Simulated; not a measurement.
# Li3VO4 (Pmn2_1): H_i (bond centre, by O), q = +1, part 2 of 2

Aim: the structure, spin and electronic states of H_i (bond centre, by O) in Li3VO4 (Pmn2_1) with charge +1. The model is a cell of 64 host atoms with 1 H put in.

Plane-wave PAW DFT, LDA; relaxation and single points of a defect supercell at fixed charge in a uniform background.

So far: The starting structure; Geometry, LDA.

### Step 2. Geometry, LDA (continued)

Level of this step: plane-wave PAW DFT, LDA; relaxation of all atoms of a defect supercell at fixed charge in a uniform background.

Relaxation path:

| step | energy less that of the first step (eV) | largest force component (eV/Å) |
| --- | --- | --- |
| 1 | 0.0000 | 59.3392 |
| 2 | -10.8673 | 17.0307 |
| 3 | -13.6916 | 7.6307 |
| 4 | -15.0229 | 3.1048 |
| 5 | -15.8603 | 2.4412 |
| 6 | -16.4247 | 2.4463 |
| 7 | -16.9533 | 3.9239 |
| 8 | -17.7478 | 4.6069 |
| 9 | -18.3476 | 2.3821 |
| 10 | -18.6341 | 1.8845 |
| 11 | -18.8129 | 0.6336 |
| 12 | -18.9139 | 0.3753 |
| 13 | -18.9672 | 0.7252 |
| 14 | -18.9938 | 0.2158 |
| 15 | -18.9988 | 0.1093 |
| 16 | -19.0033 | 0.0501 |
| 17 | -19.0038 | 0.0445 |
| 18 | -19.0041 | 0.0113 |
| 19 | -19.0041 | 0.0021 |

The atoms that moved most (Å, from the sites as typed, ahead of the random displacement, the mean shift of all atoms taken out):

| atom | dx | dy | dz | length |
| --- | --- | --- | --- | --- |
| H65 | 0.708 | -1.143 | 1.161 | 1.776 |
| Li16 | 0.095 | 0.109 | 0.746 | 0.760 |
| Li10 | 0.008 | -0.145 | -0.202 | 0.249 |
| O44 | -0.038 | 0.146 | -0.159 | 0.219 |
| O52 | 0.024 | -0.167 | 0.054 | 0.177 |
| O49 | -0.003 | 0.038 | -0.150 | 0.155 |
| Li21 | 0.071 | 0.084 | 0.075 | 0.133 |
| O41 | -0.015 | 0.022 | -0.125 | 0.128 |

The largest force component ends at 0.0021 eV/Å, within the tolerance of 0.01 eV/Å. The energy fell by 19.00 eV, counted from the randomly displaced start.

Neighbours of H65 at the end:

| atom | distance (Å) |
| --- | --- |
| O52 | 1.016 |
| O44 | 1.716 |
| Li16 | 1.956 |
| Li10 | 2.021 |
| V32 | 2.518 |
| Li20 | 2.636 |
| Li24 | 2.686 |
| O38 | 2.702 |
| V27 | 2.710 |
| O54 | 2.733 |
| O64 | 2.738 |

### Step 3. Single point

This run also reports how far each state near the gap is spread.

The input, qp1.point/input.yaml:

```yaml
crystal:
  checkpoint: "../qp1.relax_smeared.run"
  host: checkpoint
total_charge: 1
basis:
  ecutwfc: 420
  xc_grid: 2
hamiltonian:
  xc: lda
kpoints:
  mp_grid: { grid: [1, 1, 1] }
scf:
  occupations: { method: fermi_dirac, width: 0.01 }
  max_iter: 60
output:
  forces: true
  eigenvalues: true
  charged_corrections:
    epsilon: [3.25, 3.13, 3.33]
    static_epsilon: [6.65, 6.29, 7.7]
    defect_position: [0.655632, 0.584557, 0.684134]
  eigenstates: { localisation: true }
  populations: true
  band_densities: [{ bands: [v1, v1] }, { bands: [c1, c1] }]
  write_density: true
  write_potential: true
  volumetric_format: npy
checkpoint:
  write: "../qp1.point.run"
  compress: false
  write_wavefunctions: false
  write_every: 100000
```

Run with:

```sh
> dft run input.yaml --threads 4 --pin off --max-ram 7536MiB --backend cpu --events-out ev --progress --plain --runs-dir out
```

Numbers of over 12 decimals in the logs are rounded to 6 here.

The log of the run:

```text
[...]
crystal.checkpoint: the structure is that of <dir>, a `relax` run, at its step 19: its result, under lda at a charge of 1 e; 65 atoms read, 0 with a starting moment; no density is read with it (checkpoint.read); crystal.structure_sha256 for this input is
[...]
Crystal: 65 atoms, lattice volume = 635.003 Å³
Basis set: ecut = 420 eV, 12421 PW (Γ), exchange–correlation on 128×128×128 points (8 copies of the dense FFT grid, shifted against one another)
Bands: 249, of which v1, the nominal top of the filled ones, is band 184 counted from 1 (183 counted from 0)
Symmetry: 1 space group operations
[...]
k-points: 1
[...]
SCF iter   1: F=—  HF=-45587.658676 eV  |F-HF|=—  |Δ(HF+E_count)|=         —  Δρ=1.79e-2  dr2=2.32e0  ethr=1.77e-3  ⟨swp⟩=5.0  Hψ=824  notcnv=0  defer=33
[...]
SCF iter  14: F=-45587.188566 eV  HF=-45587.188566 eV  |F-HF|=7.42e-8  |Δ(HF+E_count)|=   8.33e-9  Δρ=3.35e-6  dr2=8.09e-8  ethr=2.72e-11  ⟨swp⟩=6.0  Hψ=1229  notcnv=0
SCF 1 converged in 14 iterations: F = -45587.188566 eV  dr2 = 8.09e-8
[...]
SCF converged after 14 iterations
Free energy (F): -45587.188566 eV
[...]
Internal energy: -45587.188566 eV  (E = F + TS)
E sigma→0 (E₀):  -45587.188566 eV
Fermi energy:    5.087671 eV
[...]
--- Forces (eV/Å), atoms counted from 1 ---
  atom   1  Li    -0.00037882     0.00009834    -0.00028380
  atom   2  Li     0.00036670     0.00040284     0.00026318
  [... 7 atoms left out ...]
  atom  10  Li     0.00079914     0.00008589     0.00007075
  [... 2 atoms left out ...]
  atom  13  Li    -0.00026423     0.00006014    -0.00003855
  [... 10 atoms left out ...]
  atom  24  Li     0.00078262    -0.00028713     0.00041050
  [... 7 atoms left out ...]
  atom  32  V      0.00126371    -0.00161593     0.00016720
  [... 14 atoms left out ...]
  atom  47  O     -0.00041872    -0.00082186     0.00027117
  [... 4 atoms left out ...]
  atom  52  O     -0.00132074     0.00144841    -0.00073634
  [... 3 atoms left out ...]
  atom  56  O      0.00028447     0.00156409    -0.00026538
  [... 4 atoms left out ...]
  atom  61  O      0.00052941    -0.00032158    -0.00042499
  [... 2 atoms left out ...]
  atom  64  O      0.00038956    -0.00013005     0.00026953
  atom  65  H      0.00030645    -0.00204299     0.00083576
  max |Σ_I F_I| component: 3.03e-5 eV/Å
[...]
F Makov-Payne    = n/a  (the rows are of the electrons' constant alone; dft place-levels tells what screens the charge)
[...]
--- Band table (eV) ---
[...]
--- Löwdin populations: 65 sites ---
  site symbol       q [e]
     0     Li      2.2627
     1     Li      2.2645
  [... 7 atoms left out ...]
     9     Li      2.2593
  [... 2 atoms left out ...]
    12     Li      2.2635
  [... 10 atoms left out ...]
    23     Li      2.2618
  [... 7 atoms left out ...]
    31      V     11.6654
  [... 14 atoms left out ...]
    46      O      6.7099
  [... 4 atoms left out ...]
    51      O      6.7340
  [... 3 atoms left out ...]
    55      O      6.7264
  [... 4 atoms left out ...]
    60      O      6.7207
  [... 2 atoms left out ...]
    63      O      6.7810
    64      H      0.6553
  spilling = 0.006266 (of n_electrons = 368.000000)
--- Band densities, each state counted as filled ---
  window                                       electrons  max residual (eV)  cut levels
  bands: [v1, v1]                               2.000000            8.4e-10           0
  bands: [c1, c1]                               2.000000             1.2e-5           0
```

Run time: 5.5 s. Hardware: 4 threads of Intel Xeon Platinum 8488C (Sapphire Rapids), shared host; peak memory 0.84 GiB.

Reading the cycles: dr2 is the Hartree energy of the density residual (eV), the measure of convergence; HF is the Harris–Foulkes estimate of the energy, which meets the free energy F at convergence.

From eigenstates.tsv, first k-point; energies on the run's zero. The participation number counts the atoms that a state is spread over, of 65; bands count from 0.

| spin | band | energy (eV) | occupation | participation | largest share on | share |
| --- | --- | --- | --- | --- | --- | --- |
| both | 178 | 3.174 | 2.00 | 14.7 | O40 | 0.12 |
| both | 179 | 3.196 | 2.00 | 17.3 | O63 | 0.13 |
| both | 180 | 3.216 | 2.00 | 19.2 | O48 | 0.12 |
| both | 181 | 3.265 | 2.00 | 18.7 | O51 | 0.12 |
| both | 182 | 3.318 | 2.00 | 22.9 | O51 | 0.09 |
| both | 183 | 3.337 | 2.00 | 23.5 | O45 | 0.10 |
| both | 184 | 6.837 | 0.00 | 2.3 | V32 | 0.64 |
| both | 185 | 6.988 | 0.00 | 2.2 | V32 | 0.66 |
| both | 186 | 7.397 | 0.00 | 4.9 | V27 | 0.33 |
| both | 187 | 7.410 | 0.00 | 2.7 | V27 | 0.59 |
| both | 188 | 7.446 | 0.00 | 3.1 | V29 | 0.55 |

Under LDA at the zone centre alone, the highest filled state is spread over 24 of 65 atoms, and the lowest empty one, 3.50 eV above it, is spread over 2 of 65 atoms.

Löwdin populations of the atoms near the centre, and their excess over far atoms of the same element, which can also hold differences between inequivalent host sites (the log counts sites from 0):

| atom | distance from the centre (Å) | electrons | excess |
| --- | --- | --- | --- |
| V32 | 0.85 | 11.665 | -0.030 |
| O52 | 0.98 | 6.734 | -0.061 |
| H65 | 1.78 | 0.655 | - |
| O61 | 2.08 | 6.721 | -0.074 |
| O56 | 2.11 | 6.726 | -0.068 |
| O47 | 2.17 | 6.710 | -0.085 |
| Li24 | 2.46 | 2.262 | -0.002 |
| Li10 | 2.58 | 2.259 | -0.004 |

Smooth density of the highest filled band in the bc plane at fractional x = 0.656, through the centre, with atoms of Li and V and O and H within 0.45 Å of it.

Values in units of 1e-2 Å⁻³, 13 rows by 16 columns, each cell a mean:
```
2.1 0.1 0.0 0.0 0.1 0.3 0.2 0.1 0.0 0.0 0.1 0.1 0.0 0.6 3.4 6.0
0.1 0.0 0.0 0.0 0.0 0.0 0.0 0.0 0.0 0.0 0.0 0.1 0.0 0.1 0.1 0.1
0.1 0.5 0.2 0.2 0.1 0.0 0.0 0.0 0.0 0.0 0.0 0.0 0.0 0.0 0.0 0.0
0.1 0.4 0.8 0.5 0.1 0.0 0.0 0.0 0.0 0.0 0.1 0.3 0.0 0.0 0.0 0.0
0.0 0.0 0.1 0.0 0.0 0.0 0.0 0.0 0.0 0.0 0.1 0.1 0.0 0.0 0.1 0.0
0.0 0.0 0.1 0.0 0.0 0.0 0.0 0.0 0.0 0.0 0.0 0.0 0.0 0.5 0.9 0.0
0.0 0.0 0.1 0.1 0.0 0.0 0.2 0.4 0.1 0.0 0.0 0.0 0.0 0.3 0.3 0.0
0.0 0.0 0.0 0.1 0.1 0.0 0.1 0.0 0.0 0.0 0.0 0.0 0.0 0.0 0.0 0.0
0.0 0.0 0.3 0.4 0.1 0.0 0.0 0.0 0.0 0.2 0.1 0.1 0.0 0.0 0.1 0.1
0.0 0.1 3.5 4.2 0.2 0.0 0.0 0.0 0.2 0.7 0.7 0.7 0.1 0.0 0.1 0.1
0.1 0.2 3.4 1.3 0.0 0.0 0.0 0.0 0.1 0.1 0.4 0.3 0.0 0.0 0.0 0.1
0.1 0.1 0.7 0.3 0.0 0.3 0.7 0.1 0.0 0.0 0.0 0.0 0.0 0.0 0.1 0.1
2.1 0.1 0.0 0.0 0.1 1.3 3.4 0.2 0.1 0.0 0.1 0.1 0.0 0.3 1.9 3.1
```
Columns run along b (9.5 Å), rows up along c (9.5 Å). Atoms in or near the plane, at fractional coordinates: Li at (0.26, 0.84), Li at (0.25, 0.41), Li at (0.76, 0.92), V at (0.00, 0.17), V at (0.50, 0.66), O at (0.16, 0.77), O at (0.67, 0.27), O at (0.44, 0.05), O at (0.92, 0.56), O at (0.44, 0.48), O at (0.94, 0.98), O at (0.16, 0.20), O at (0.68, 0.69), H at (0.76, 0.63).

Smooth density of the lowest empty band in the bc plane at fractional x = 0.656, through the centre, with atoms of Li and V and O and H within 0.45 Å of it.

Values in Å⁻³, 13 rows by 16 columns, each cell a mean:
```
0.0 0.0 0.0 0.0 0.0 0.0 0.0 0.0 0.0 0.0 0.0 0.0 0.0 0.0 0.0 0.0
0.0 0.0 0.0 0.0 0.0 0.0 0.0 0.0 0.0 0.0 0.0 0.0 0.0 0.0 0.0 0.0
0.0 0.0 0.0 0.0 0.0 0.0 0.0 0.0 0.0 0.0 0.0 0.0 0.0 0.0 0.0 0.0
0.0 0.0 0.0 0.0 0.0 0.0 0.1 0.6 0.5 0.1 0.0 0.0 0.0 0.0 0.0 0.0
0.0 0.0 0.0 0.0 0.0 0.0 0.0 0.8 1.2 0.2 0.0 0.0 0.0 0.0 0.0 0.0
0.0 0.0 0.0 0.0 0.0 0.0 0.0 0.1 0.2 0.1 0.0 0.0 0.0 0.0 0.0 0.0
0.0 0.0 0.0 0.0 0.0 0.0 0.2 0.1 0.0 0.0 0.0 0.0 0.0 0.0 0.0 0.0
0.0 0.0 0.0 0.0 0.0 0.0 0.0 0.0 0.0 0.0 0.0 0.0 0.0 0.0 0.0 0.0
0.0 0.0 0.0 0.0 0.0 0.0 0.0 0.0 0.0 0.0 0.0 0.0 0.0 0.0 0.0 0.0
0.0 0.0 0.0 0.0 0.0 0.0 0.0 0.0 0.0 0.0 0.0 0.0 0.0 0.0 0.0 0.0
0.0 0.0 0.0 0.0 0.0 0.0 0.0 0.0 0.0 0.0 0.0 0.0 0.0 0.0 0.0 0.0
0.0 0.0 0.0 0.0 0.0 0.0 0.0 0.0 0.0 0.0 0.0 0.0 0.0 0.0 0.0 0.0
0.0 0.0 0.0 0.0 0.0 0.0 0.0 0.0 0.0 0.0 0.0 0.0 0.0 0.0 0.0 0.0
```
Columns run along b (9.5 Å), rows up along c (9.5 Å). Atoms in or near the plane, at fractional coordinates: Li at (0.26, 0.84), Li at (0.25, 0.41), Li at (0.76, 0.92), V at (0.00, 0.17), V at (0.50, 0.66), O at (0.16, 0.77), O at (0.67, 0.27), O at (0.44, 0.05), O at (0.92, 0.56), O at (0.44, 0.48), O at (0.94, 0.98), O at (0.16, 0.20), O at (0.68, 0.69), H at (0.76, 0.63).

Valence density in the bc plane at fractional x = 0.656, through the centre, with atoms of Li and V and O and H within 0.45 Å of it. It is the smooth field of the valence electrons, not physical close to the nuclei.

Ten steps, logarithmic in the rise over the least value, from '0' (0 e/Å³) to '9' (13 e/Å³), each cell a mean:
```
520000001355421111124324788
310000011222110000168623565
100000144110000000167511232
001222244100000000122100000
023554211001110001222100000
135775210012222224554200000
245664200113577546886310001
455442100025899756876310112
776321000025899645655422235
775210000014676322233224555
442111000135653210011246765
211111000257874200000246753
101111331358874100000134432
000015773246642100000112210
000015762123321000002421000
000012320000000112213420000
111233210000001245432100111
323466521000002467631001123
765688631000012466531001247
985687520000135554310001379
974454210012367752100001479
642221100234467742100001356
421000001356655421100002455
531000002467532111100013687
```
Columns run along b (9.5 Å), rows up along c (9.5 Å). Atoms in or near the plane, at fractional coordinates: Li at (0.26, 0.84), Li at (0.25, 0.41), Li at (0.76, 0.92), V at (0.00, 0.17), V at (0.50, 0.66), O at (0.16, 0.77), O at (0.67, 0.27), O at (0.44, 0.05), O at (0.92, 0.56), O at (0.44, 0.48), O at (0.94, 0.98), O at (0.16, 0.20), O at (0.68, 0.69), H at (0.76, 0.63).

From the caveats of place-levels on the LDA run of this state at the zone centre alone, each cut to its opening words:

- charge +1: it parts from the run at its places by a charge that spreads by about 2.3 Å along one vector (1.3 Å or more is wide), by its potential at epsilon [3.25, 3.13, [...]
- charge +1: its only k-point is the zone centre, where a defect's energies can be off by tenths of an eV or more
- charge +1: its alignment with the host at atomic sites is doubtful: the mean over the far sites moves by -0.0784 eV from their farther parts to their nearer, more than [...]

### Step 4. What came out

* charge: +1
* total moment: none, the run has no spin polarisation
* energy gained in the first finished relaxation of this state as set up: 19.00 eV, from the start as set up
* largest displacement from the places given at the start: 1.78 Å
* neighbours of H65: O 1.02, O 1.72, Li 1.96, Li 2.02, V 2.52, Li 2.64, Li 2.69 Å
* highest filled state at the first k-point: spread over 24 of 65 atoms
* lowest empty state at the first k-point: 3.50 eV above it, spread over 2 of 65 atoms

**Reading.** At charge +1 the cell relaxes by 19.00 eV from its start (a figure that depends in part on that start) in its first finished relaxation; after the last one (LDA) atoms stand up to 1.78 Å from the places given at the start; at the first k-point the highest filled state is spread over 24 of 65 atoms and the lowest empty one lies 3.50 eV above it. place-levels (LDA) holds charge +1 at 0 μB. The energy fell by 19.004 eV from the randomly displaced start; against the sites as typed, H65 ends farthest off, by 1.78 Å, once the mean shift is taken out. H65 ends 1.78 Å from where it was put, so the defect's name tells the start alone. Against a neutral run at the same places, place-levels reads the difference in charge as wide (2.26 Å where it is widest against the cell, wide from 1.32 Å); the carrier so read can be that of either run. Limits: sampling at the zone centre alone can move energies of charged and open-shell states by tenths of an eV or more in cells of this size; LDA makes the gap too small and tends to spread out bound carriers.

[Logs are printed without paths, hosts, clocks, repeated set-up lines and the standing remarks that a program may print on its own settings, such as how far it seeks lower states.]

[Hosts, paths, dates, database ids (printed as entryN), source tags and the programs' standing remarks are cut or masked in the printed files.]

[A defect's name tells the site on which it was built; relaxed atoms can leave that site.]

[For some hosts the program warned that the k-mesh of the response run may be too coarse for force constants and the static dielectric constant; such warnings are not shown here.]
